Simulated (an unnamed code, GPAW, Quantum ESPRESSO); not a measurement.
# Angle-resolved view of monolayer PdS2, part 8 of 8

How far below the vacuum do the levels of monolayer PdS2 lie, and where along the normal do they sit? Spin–orbit coupling is left out of the bands unless a step names it.

unnamed code, Quantum ESPRESSO 7.5 and GPAW 26.7.0; DFT, PBEsol, plane-wave PAW, default files, scalar-relativistic (the session's first sound run).

So far, gap on the k-mesh (eV): step 3 (relaxing the atoms, PBEsol) 1.40; step 4 (bands by layer, PBEsol) 1.39; step 5 (Quantum ESPRESSO: self-consistent run) 1.39; step 9 (GPAW, plane waves, PBEsol, GPAW) 1.39.

### 10. GPAW with atomic orbitals (continued)

Level of this step: DFT, PBEsol, PAW datasets of GPAW, numerical atomic orbitals (LCAO), scalar-relativistic (GPAW).

Peaks of A(k,E) at the labelled points: for each region the eleven nearest the zero at most, each over 6 % of that point's highest, and the highest may be left out; weight and spread sum the levels within three half widths or 0.3 eV, so near peaks share levels. Peaks of the spectral function, the first 40 of 115 rows:

```csv
point,weight on,E (eV),A (1/eV),weight near the peak,rms spread of levels (eV)
X,total,-5.5,3.462,2,0
X,total,-4.36,3.594,2,0
X,total,-3.48,3.9,2,0
X,total,-2.86,4.299,4,0.224
X,total,-2.44,4.294,4,0.224
X,total,-1.72,4.653,4,0.155
X,total,-1.46,4.539,4,0.155
X,total,-0.22,3.443,2,0
X,total,1.66,3.333,2,0
X,total,3.12,3.306,2,0
X,top,-6.6,0.19,0.11,0
X,top,-5.5,0.266,0.153,0
X,top,-4.36,0.306,0.166,0
X,top,-3.48,0.526,0.3,0
X,top,-2.88,0.275,0.507,0.424
X,top,-2.44,0.246,0.208,0.224
X,top,-1.46,0.474,0.394,0.154
X,top,-0.22,0.512,0.305,0
X,top,1.66,0.398,0.238,0
X,top,3.12,0.425,0.255,0
X,middle,-6.6,1.977,1.184,0
X,middle,-5.5,1.919,1.11,0
X,middle,-4.36,1.985,1.12,0
X,middle,-3.46,1.658,2.031,0.293
X,middle,-2.86,2.561,2.451,0.224
X,middle,-2.44,2.497,2.451,0.224
X,middle,-1.72,2.14,1.604,0.151
X,middle,-0.22,1.471,0.852,0
X,middle,1.66,1.475,0.884,0
X,middle,3.12,1.615,0.984,0
Γ,total,-5.54,2.873,3,0.303
Γ,total,-4.74,4.067,3,0.134
Γ,total,-2.98,5.498,6,0.264
Γ,total,-2.24,4.06,3,0.228
Γ,total,-1.54,2.346,2,0.287
Γ,total,-0.88,3.134,2,0.082
Γ,total,0,1.905,1,0
Γ,total,2.1,2.233,3,0.242
Γ,total,2.54,3.032,3,0.242
Γ,total,3.28,1.947,1,0
```

From the valence-band maximum. Table of planar mean, electrostatic potential by z:

z (Å), planar mean, electrostatic potential (eV) and a bar from the least value:
```
      0.0        5.6 ##############################
      0.5        5.6 ##############################
      1.0        5.6 ##############################
      1.5        5.6 ##############################
      2.0        5.6 ##############################
      2.5        5.6 ##############################
      3.0        5.6 ##############################
      3.5        5.6 ##############################
      4.0        5.6 ##############################
      4.5        5.6 ##############################
      5.0        5.6 ##############################
      5.5        5.5 ##############################
      6.0        5.2 #############################
      6.5        3.6 ###########################
      7.0       -3.3 #################
      7.5      -14.5 #
      8.0      -15.2 
      8.5      -14.9 
      9.0       -6.7 ############
      9.5        2.6 ##########################
     10.0        5.0 #############################
     10.5        5.5 ##############################
     11.0        5.6 ##############################
     11.5        5.6 ##############################
     12.0        5.6 ##############################
     12.5        5.6 ##############################
     13.0        5.6 ##############################
     13.5        5.6 ##############################
     14.0        5.6 ##############################
     14.5        5.6 ##############################
     15.0        5.6 ##############################
     15.5        5.6 ##############################
     16.0        5.6 ##############################
```

The DOS has structure finer than the step of the table below, so its rows give means over 0.5 eV, whole bins alone (the curve runs from -17.0 to 5.46 eV). Peaks (eV: height): -14.94: 7.63, -11.54: 7.48, -6.54: 10.1, -3.14: 8.07, -2.34: 9.83, -1.54: 10.8, -1.24: 8.09.

Table of DOS by E, zero at the valence-band maximum; means over each step:

```csv
E (eV),DOS (states/eV/cell)
-16.5,0
-16.0,0.192
-15.5,2.41
-15.0,5.19
-14.5,0.205
-14.0,0
-13.5,0
-13.0,0
-12.5,4.5e-4
-12.0,1.71
-11.5,5.32
-11.0,0.964
-10.5,0.00214
-10.0,0
-9.5,0
-9.0,0
-8.5,0
-8.0,0
-7.5,0
-7.0,0.554
-6.5,6.16
-6.0,2.39
-5.5,4.01
-5.0,3.92
-4.5,5.95
-4.0,2.81
-3.5,4.80
-3.0,6.27
-2.5,8.06
-2.0,6.93
-1.5,8.94
-1.0,5.80
-0.5,3.24
0.0,2.16
0.5,0.00231
1.0,0.165
1.5,3.83
2.0,3.39
2.5,2.21
3.0,5.01
3.5,1.39
4.0,0.00103
4.5,0.102
5.0,4.58
```

Levels are drawn here with a half width of 0.2 eV, so heights of A(k,E) don't compare between steps with other widths.

### 11. One cell, several programs

Same cell, functional and SCF mesh; potentials, basis and cutoffs are each program's own. Levels count from each run's own zero. The LCAO run uses a double-zeta polarised basis, which isn't converged: its levels can miss those of plane waves by tenths of an eV or more, filled ones included.

```csv
quantity,unnamed code,QE,GPAW,GPAW LCAO
"ionisation potential, upper face (eV)",5.58,5.58,5.58,5.59
level at X (eV),-1.67,-1.67,-1.67,-1.74
level at X (eV),-1.50,-1.49,-1.47,-1.43
level at X (eV),-0.18,-0.18,-0.18,-0.22
level at X (eV),1.72,1.72,1.71,1.67
level at Γ (eV),-1.55,-1.55,-1.53,-1.53
level at Γ (eV),-0.91,-0.91,-0.91,-0.96
level at Γ (eV),-0.85,-0.85,-0.83,-0.79
level at Γ (eV),-0.01,-0.01,0.00,0.00
level at Y (eV),-1.48,-1.48,-1.47,-1.52
level at Y (eV),-1.31,-1.31,-1.29,-1.25
level at Y (eV),-0.30,-0.30,-0.30,-0.36
level at Y (eV),1.92,1.92,1.91,1.85
```

### 12. What came out

| Item | Value |
| --- | --- |
| ionisation potential | 5.58 eV |
| electron affinity (Kohn–Sham) | 4.19 eV |

**Reading.** The valence top of monolayer PdS2 lies 5.58 eV below the vacuum and the lowest empty level 4.19 eV. The gap on the path is indirect, from a point between X and Γ to S. At 21.2 eV the valence spectrum has its highest listed peaks within 9.95 eV at 1.6 eV (Pd 4d), 2.3 eV (Pd 4d), 4.4 eV (S 3p) and 6.4 eV (S 3p). At 1486.7 eV the valence spectrum has its highest listed peaks within 13 eV at 1.6 eV (Pd 4d), 2.3 eV (Pd 4d), 4.4 eV (Pd 4d), 5.2 eV (Pd 4d) and 11.5 eV (S 3s). The shell named is the one with most of the intensity, cross sections included, not always the one with most states there. In the main run, from 1486.7 eV towards hard X-rays the S 3s share grows by 33 points, as its cross section falls more slowly with photon energy than those of the shells it gains on. The plane-wave programs agree on the ionisation potential, upper face to 0.01 eV. Over the 12 levels in this table, those of QE differ from the unnamed code's by 0.002 eV on average and 0.005 eV at most, matching each to the nearest level within 0.3 eV. Over the 12 levels in this table, those of GPAW differ from the unnamed code's by 0.012 eV on average and 0.025 eV at most, matching each to the nearest level within 0.3 eV. Over the 12 levels in this table, those of GPAW LCAO differ from the unnamed code's by 0.048 eV on average and 0.069 eV at most, matching each to the nearest level within 0.3 eV. Spin–orbit coupling is left out, which matters for the heavy atoms here. The affinity uses the Kohn–Sham gap, which is too small, so the true affinity is lower and the true ionisation potential usually higher.

Measured cost (PdS2, 6 atoms), on shared hosts:

| program | run | level | k-mesh | cutoff | hardware | wall time |
| --- | --- | --- | --- | --- | --- | --- |
| unnamed code | SCF, states at listed k-points, fields at the nuclei and DOS | PBEsol | 6×6×1 | 420 eV | 4 threads of AMD EPYC 9R14 (Zen 4) | 8.7 s |

Each time is that of one step. Some steps read the files of earlier runs, which need not all be listed here.

[Logs are printed without paths, hosts, clocks, repeated set-up lines and the standing remarks that a program may print on its own settings, such as how far it seeks lower states.]

[Hosts, paths, dates, database ids (printed as entryN), source tags and the programs' standing remarks are cut or masked in the printed files.]

[Maps of the electrostatic potential energy from the unnamed code leave out the sawtooth potential of an applied field or a dipole correction, so their vacuum need not be flat; work functions include it.]
